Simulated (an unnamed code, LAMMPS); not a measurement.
**As in place of Si at several sites of rapidly quenched Si57Al14Cu29 (at. %) (111 atoms)**

Aim: make As in place of Si at several sites of rapidly quenched Si57Al14Cu29 (at. %) (111 atoms), relax each, and compare their energies.

Main program and level: unnamed code; Kohn-Sham DFT, PBE, PAW (set soft_1), plane waves.

## (1) The starting structure

The cell holds 111 atoms: 63 Si, 16 Al and 32 Cu. Its edges and angles: a = 12.230 Å, b = 12.230 Å, c = 12.230 Å, α = 90.0°, β = 90.0°, γ = 90.0°. 111 atoms (63 Si, 16 Al, 32 Cu) placed at random at 3.66 g/cm³, melted at 2000 K for 10 ps at fixed volume with the MEAM Al-Si-Mg-Cu-Fe potential (Jelinek et al., Phys. Rev. B 85, 245102 (2012)). Quenched from 2000 K to 300 K at 10 K/ps and zero pressure, held 5 ps, then minimised at fixed cell.

Limits known from the start: The quench rate of 10 K/ps is orders of magnitude faster than experiment, which tends to freeze in extra defects. The network of bonds at the start is that of the classical potential that made the cell, and needn't be the one that DFT or experiment would give. Only the Γ point is sampled, in a cell whose shortest periodic width is 12 Å.

## (2) Single point at the start

The forces at the start show how far the geometry lies from a minimum of this functional.

The input, input.yaml:

```yaml
crystal:
  lattice:
    - [12.23044, 0.0, 0.0]
    - [0.0, 12.23044, 0.0]
    - [0.0, 0.0, 12.23044]
  atoms:
    - { symbol: Si, position: [0.29163, 0.95425, 0.18137] }
    - { symbol: Si, position: [0.41212, 0.11851, 0.55446] }
    - { symbol: Si, position: [0.54717, 0.45083, 0.05292] }
    - { symbol: Si, position: [0.29484, 0.2822, 0.90712] }
    - { symbol: Si, position: [0.8018, 0.30896, 0.14474] }
    - { symbol: Si, position: [0.74997, 0.5142, 0.91614] }
    - { symbol: Si, position: [0.62267, 0.04383, 0.91796] }
    - { symbol: Si, position: [0.58163, 0.21398, 0.31949] }
    - { symbol: Si, position: [0.40288, 0.65146, 0.84258] }
    - { symbol: Si, position: [0.28234, 0.75248, 0.55628] }
    - { symbol: Si, position: [0.30184, 0.09408, 0.7623] }
    - { symbol: Si, position: [0.41522, 0.16588, 0.06066] }
    - { symbol: Si, position: [0.34419, 0.83445, 0.35836] }
    - { symbol: Si, position: [0.66831, 0.64454, 0.3447] }
    - { symbol: Si, position: [0.19963, 0.36004, 0.48875] }
    - { symbol: Si, position: [0.50758, 0.22131, 0.86868] }
    - { symbol: Si, position: [0.49168, 0.97089, 0.13199] }
    - { symbol: Si, position: [0.10157, 0.98091, 0.85587] }
    - { symbol: Si, position: [0.38451, 0.48942, 0.19746] }
    - { symbol: Si, position: [0.62921, 0.71043, 0.14901] }
    - { symbol: Si, position: [0.49538, 0.00802, 0.36463] }
    - { symbol: Si, position: [0.79006, 0.15408, 0.38338] }
    - { symbol: Si, position: [0.89634, 0.90312, 0.97923] }
    - { symbol: Si, position: [0.78352, 0.91351, 0.7816] }
    - { symbol: Si, position: [0.26783, 0.29674, 0.18826] }
    - { symbol: Si, position: [0.75447, 0.91962, 0.42545] }
    - { symbol: Si, position: [0.67402, 0.30725, 0.96242] }
    - { symbol: Si, position: [0.06157, 0.24519, 0.69072] }
    - { symbol: Si, position: [0.40871, 0.67842, 0.08184] }
    - { symbol: Si, position: [0.86125, 0.51088, 0.22455] }
    - { symbol: Si, position: [0.65848, 0.15397, 0.66866] }
    - { symbol: Si, position: [0.64212, 0.92691, 0.62245] }
    - { symbol: Si, position: [0.90062, 0.22205, 0.95898] }
    - { symbol: Si, position: [0.2643, 0.56547, 0.6851] }
    - { symbol: Si, position: [0.7501, 0.00859, 0.22298] }
    - { symbol: Si, position: [0.8447, 0.75434, 0.5476] }
    - { symbol: Si, position: [0.30099, 0.82942, 0.90727] }
    - { symbol: Si, position: [0.28868, 0.51194, 0.98273] }
    - { symbol: Si, position: [0.64698, 0.42188, 0.26069] }
    - { symbol: Si, position: [0.793, 0.3265, 0.78313] }
    - { symbol: Si, position: [0.86135, 0.69922, 0.83967] }
    - { symbol: Si, position: [0.05728, 0.8295, 0.68417] }
    - { symbol: Si, position: [0.3661, 0.25065, 0.36955] }
    - { symbol: Si, position: [0.3695, 0.38384, 0.70844] }
    - { symbol: Si, position: [0.69633, 0.53736, 0.62453] }
    - { symbol: Si, position: [0.54988, 0.80327, 0.4411] }
    - { symbol: Si, position: [0.47182, 0.57307, 0.62297] }
    - { symbol: Si, position: [0.89788, 0.0303, 0.53099] }
    - { symbol: Si, position: [0.08473, 0.76069, 0.10239] }
    - { symbol: Si, position: [0.51411, 0.84498, 0.94602] }
    - { symbol: Si, position: [0.81134, 0.81713, 0.16257] }
    - { symbol: Si, position: [0.46814, 0.85304, 0.73237] }
    - { symbol: Si, position: [0.84439, 0.33876, 0.48403] }
    - { symbol: Si, position: [0.55743, 0.29218, 0.52205] }
    - { symbol: Si, position: [0.28369, 0.61908, 0.35457] }
    - { symbol: Si, position: [0.59032, 0.35219, 0.72048] }
    - { symbol: Si, position: [0.25447, 0.96712, 0.50918] }
    - { symbol: Si, position: [0.63342, 0.1518, 0.11324] }
    - { symbol: Si, position: [0.64731, 0.73736, 0.77238] }
    - { symbol: Si, position: [0.04988, 0.59219, 0.49933] }
    - { symbol: Si, position: [0.48245, 0.52829, 0.39924] }
    - { symbol: Si, position: [0.04411, 0.26882, 0.29061] }
    - { symbol: Si, position: [0.94432, 0.06465, 0.16119] }
    - { symbol: Al, position: [0.0177, 0.39104, 0.84784] }
    - { symbol: Al, position: [0.06866, 0.31613, 0.09197] }
    - { symbol: Al, position: [0.01794, 0.43771, 0.36099] }
    - { symbol: Al, position: [0.83245, 0.55924, 0.4441] }
    - { symbol: Al, position: [0.05034, 0.64704, 0.2762] }
    - { symbol: Al, position: [0.03166, 0.6345, 0.69773] }
    - { symbol: Al, position: [0.03267, 0.21143, 0.48532] }
    - { symbol: Al, position: [0.09326, 0.04431, 0.66025] }
    - { symbol: Al, position: [0.09368, 0.95509, 0.05427] }
    - { symbol: Al, position: [0.05421, 0.87997, 0.26455] }
    - { symbol: Al, position: [0.1095, 0.17506, 0.8658] }
    - { symbol: Al, position: [0.06333, 0.79194, 0.8887] }
    - { symbol: Al, position: [0.07527, 0.58235, 0.03075] }
    - { symbol: Al, position: [0.13085, 0.10762, 0.26008] }
    - { symbol: Al, position: [0.0068, 0.41965, 0.61029] }
    [... 27 atom lines left out ...]
    - { symbol: Cu, position: [0.58663, 0.53948, 0.79173] }
    - { symbol: Cu, position: [0.71134, 0.54556, 0.11212] }
    - { symbol: Cu, position: [0.21471, 0.13534, 0.05627] }
    - { symbol: Cu, position: [0.85331, 0.50857, 0.7452] }
    - { symbol: Cu, position: [0.80806, 0.0659, 0.02334] }
    - { symbol: Cu, position: [0.24662, 0.89763, 0.73355] }
kpoints:
  mp_grid: { grid: [1, 1, 1] }
hamiltonian:
  xc: pbe
  pseudopotentials: { kind: paw, paw: { folder: soft_1 } }
scf:
  occupations: { method: fermi_dirac, width: 0.05 }
output:
  forces: true
```

On the command line:

```
$ dft run input.yaml --threads 8 --pin off --max-ram 15872MiB --backend cpu --events-out ev --progress --plain --runs-dir out
```

Numbers of over 12 decimals in the logs are rounded to 6 here.

The program printed:

```text
Engine: dft, x86_64-unknown-linux-gnu
Pseudopotentials: kind: paw
Pseudopotential: Si, paw, valence charge 4, recommended cutoff 420 eV (normal), soft_1/Si.paw
Pseudopotential: Al, paw, valence charge 3, recommended cutoff 420 eV (normal), soft_1/Al.paw
Pseudopotential: Cu, paw, valence charge 19, recommended cutoff 420 eV (normal), soft_1/Cu.paw
[... 5 lines on functional and potentials left out ...]
Crystal: 111 atoms, lattice volume = 1829.474 Å³
Basis set: ecut = 420 eV, 35729 PW (Γ), exchange–correlation on 180×180×180 points (8 copies of the dense FFT grid, shifted against one another)
Bands: 565, of which v1, the nominal top of the filled ones, is band 454 counted from 1 (453 counted from 0)
Symmetry: 1 space group operations
Space group: P1 (ITA 1), of the structure as read, at distance tolerance 1.2e-4 Å
k-points: 1
[... 7 lines on functional and potentials left out ...]
Initial density: superposition of atomic densities (chi_scale 0.1, normalization cell, long waves kept (reshape's long-wave potential 0.42 eV rms))
Initial wavefunctions: pseudopotential atomic-orbital guess
Functional: x = pbe(κ = 0.804, μ = 0.219515), c = pbe(β = 0.066725)
SCF iter   1: F=—  HF=-260724.595404 eV  |F-HF|=—  |Δ(HF+E_count)|=         —  Δρ=3.13e-1  dr2=1.94e3  ethr=3.10e-3  ⟨swp⟩=7.0  Hψ=2269  notcnv=0  defer=37
preconditioner: auto → Kerker (q_TF=auto, 2.428 Å⁻¹)  [metal: Δε(μ)=0.056 eV  Ē_g=5.807 eV  σ=0.050 eV  W_gap=0.27  n_scr=460 (ndim 8)  ℏωp=22.2 eV  f_vac=0.000  D(μ)=76.71/eV (n_scr^D=618)]
SCF iter   2: F=—  HF=-260647.804781 eV  |F-HF|=—  |Δ(HF+E_count)|=    7.68e1  Δρ=1.30e-1  dr2=4.83e2  ethr=3.10e-3  ⟨swp⟩=2.0  Hψ=1156  notcnv=0  defer=59
SCF iter   3: F=—  HF=-260627.882682 eV  |F-HF|=—  |Δ(HF+E_count)|=    1.99e1  Δρ=6.80e-2  dr2=1.12e2  ethr=3.10e-3  ⟨swp⟩=2.0  Hψ=1144  notcnv=0  defer=63
SCF iter   4: F=—  HF=-260620.440164 eV  |F-HF|=—  |Δ(HF+E_count)|=    7.44e0  Δρ=3.30e-2  dr2=3.18e1  ethr=3.10e-3  ⟨swp⟩=3.0  Hψ=1005  notcnv=0  defer=63
SCF iter   5: F=—  HF=-260618.405311 eV  |F-HF|=—  |Δ(HF+E_count)|=    2.03e0  Δρ=1.39e-2  dr2=7.03e0  ethr=3.10e-3  ⟨swp⟩=2.0  Hψ=652  notcnv=0  defer=65
SCF iter   6: F=—  HF=-260617.588566 eV  |F-HF|=—  |Δ(HF+E_count)|=   8.17e-1  Δρ=7.29e-3  dr2=8.22e-1  ethr=7.74e-4  ⟨swp⟩=5.0  Hψ=808  notcnv=0  defer=66
SCF iter   7: F=—  HF=-260617.521519 eV  |F-HF|=—  |Δ(HF+E_count)|=   6.70e-2  Δρ=2.17e-3  dr2=8.86e-2  ethr=9.06e-5  ⟨swp⟩=2.0  Hψ=1116  notcnv=0  defer=67
SCF iter   8: F=—  HF=-260617.510463 eV  |F-HF|=—  |Δ(HF+E_count)|=   1.11e-2  Δρ=1.25e-3  dr2=4.36e-2  ethr=9.76e-6  ⟨swp⟩=2.0  Hψ=953  notcnv=0  defer=67
SCF iter   9: F=—  HF=-260617.505229 eV  |F-HF|=—  |Δ(HF+E_count)|=   5.23e-3  Δρ=5.87e-4  dr2=6.12e-3  ethr=4.80e-6  ⟨swp⟩=2.0  Hψ=944  notcnv=0  defer=67
SCF iter  10: F=—  HF=-260617.504597 eV  |F-HF|=—  |Δ(HF+E_count)|=   6.33e-4  Δρ=1.81e-4  dr2=9.15e-4  ethr=6.74e-7  ⟨swp⟩=2.0  Hψ=949  notcnv=0  defer=67
SCF iter  11: F=—  HF=-260617.504712 eV  |F-HF|=—  |Δ(HF+E_count)|=   1.15e-4  Δρ=1.13e-4  dr2=2.41e-4  ethr=1.01e-7  ⟨swp⟩=2.0  Hψ=950  notcnv=0  defer=67
SCF iter  12: F=—  HF=-260617.504703 eV  |F-HF|=—  |Δ(HF+E_count)|=   9.07e-6  Δρ=7.72e-5  dr2=8.98e-5  ethr=2.66e-8  ⟨swp⟩=2.0  Hψ=953  notcnv=0  defer=67
SCF iter  13: F=—  HF=-260617.507020 eV  |F-HF|=—  |Δ(HF+E_count)|=   2.32e-3  Δρ=2.29e-5  dr2=1.54e-5  ethr=9.88e-9  ⟨swp⟩=2.0  Hψ=952  notcnv=0  defer=67
SCF iter  14: F=—  HF=-260617.507022 eV  |F-HF|=—  |Δ(HF+E_count)|=   1.80e-6  Δρ=2.12e-5  dr2=6.42e-6  ethr=1.69e-9  ⟨swp⟩=2.0  Hψ=952  notcnv=0  defer=67
SCF iter  15: F=—  HF=-260617.507022 eV  |F-HF|=—  |Δ(HF+E_count)|=   5.98e-7  Δρ=1.34e-5  dr2=2.67e-6  ethr=7.07e-10  ⟨swp⟩=2.0  Hψ=953  notcnv=0  defer=67
SCF iter  16: F=—  HF=-260617.507021 eV  |F-HF|=—  |Δ(HF+E_count)|=   2.69e-7  Δρ=4.38e-6  dr2=4.88e-7  ethr=2.94e-10  ⟨swp⟩=2.0  Hψ=921  notcnv=0  defer=67
SCF iter  17: F=—  HF=-260617.507021 eV  |F-HF|=—  |Δ(HF+E_count)|=   6.66e-9  Δρ=3.36e-6  dr2=2.72e-7  ethr=5.38e-11  ⟨swp⟩=2.0  Hψ=952  notcnv=0  defer=67
SCF iter  18: F=-260617.507021 eV  HF=-260617.507021 eV  |F-HF|=2.03e-8  |Δ(HF+E_count)|=   5.70e-9  Δρ=1.26e-6  dr2=3.85e-8  ethr=1.10e-11  ⟨swp⟩=2.0  Hψ=1753  notcnv=0
SCF 1 converged in 18 iterations: F = -260617.507021 eV  dr2 = 3.85e-8
  greatest PAW one-centre occupation: 1.000 electrons in one spin orbital (limit 2), on the Cu atom at site 99 (counted from 0), in its partial waves of l = 0
SCF converged after 18 iterations
Free energy (F): -260617.507021 eV
Harris-Foulkes:  -260617.507021 eV  (|F-HF|=2.03e-8)
Internal energy: -260617.115638 eV  (E = F + TS)
E sigma→0 (E₀):  -260617.311330 eV
Entropy (-TS):   -0.391383 eV (-3.526 meV/atom)
Fermi energy:    9.205311 eV
--- Per-component energies (eV) ---
  E_band       = -15265.399644
  E_kinetic    = 11221.098576
  E_local      = -219807.275033  (includes V_loc(G=0)·N_el)
  E_nonlocal   = 29968.916261
  E_hartree    = 96720.521626
  E_xc         = -6350.686146
  E_vxc        = -6301.045801  (∫ρ·V_xc dr)
  E_paw        = -97745.322269  (= ΣΔE_a)
  E_vpaw       = -23788.164237  (= ΣTr[D̂ρ^β])
  E_aug_tail   = 0.034188  (compensation charges beyond the density's cutoff)
  E_ewald      = -74624.402842
  E_smearing   = -0.391383  (= −TS)
  E_closure    = -0.000000  (closes the sum)
  Σ components = -260617.507021   (vs F -260617.507021, Δ=0.00e0)
--- Forces (eV/Å), atoms counted from 1 ---
  atom   1  Si     0.37931906     1.04332222     0.61210705
  atom   2  Si    -0.44698273     0.19392308    -0.13191730
  atom   3  Si    -0.03949756    -0.15469412     0.15410855
  atom   4  Si    -0.55683270    -0.60796559     0.02006935
  atom   5  Si    -0.94154686     1.39794098    -1.27701587
  atom   6  Si    -0.38358127     0.10932394    -0.34170789
  atom   7  Si     0.13140137    -0.36957840     0.14594045
  atom   8  Si     0.36243278    -0.00897865     0.28223617
  atom   9  Si     0.23823094    -0.44317283     0.16900124
  atom  10  Si    -2.43889740     0.41033581    -0.65717396
  atom  11  Si     0.27066054     0.31115731     0.25071880
  atom  12  Si    -0.19933544     0.18922837    -0.12084221
  atom  13  Si    -0.02252320    -0.41327099     0.01161868
  atom  14  Si    -0.62590753     0.13919647    -0.11547757
[...]
atom 110  Cu    -0.58678265     0.13151943    -0.03397976
  atom 111  Cu     0.20950966     0.28193869    -0.59754873
  max |Σ_I F_I| component: 2.52e-5 eV/Å
```

Elapsed: 25 s, on 8 threads of Intel Xeon Platinum 8223CL at 3.00GHz (Skylake/Cascade Lake), shared host; peak memory 3 GiB.

The r.m.s. force at the start is 0.71 eV/Å.

(Continued in part 2 of 4.)

[Logs are printed without paths, hosts, clocks, repeated set-up lines and the standing remarks that a program may print on its own settings, such as how far it seeks lower states.]

[Hosts, paths, dates, database ids (printed as entryN), source tags and the programs' standing remarks are cut or masked in the printed files.]
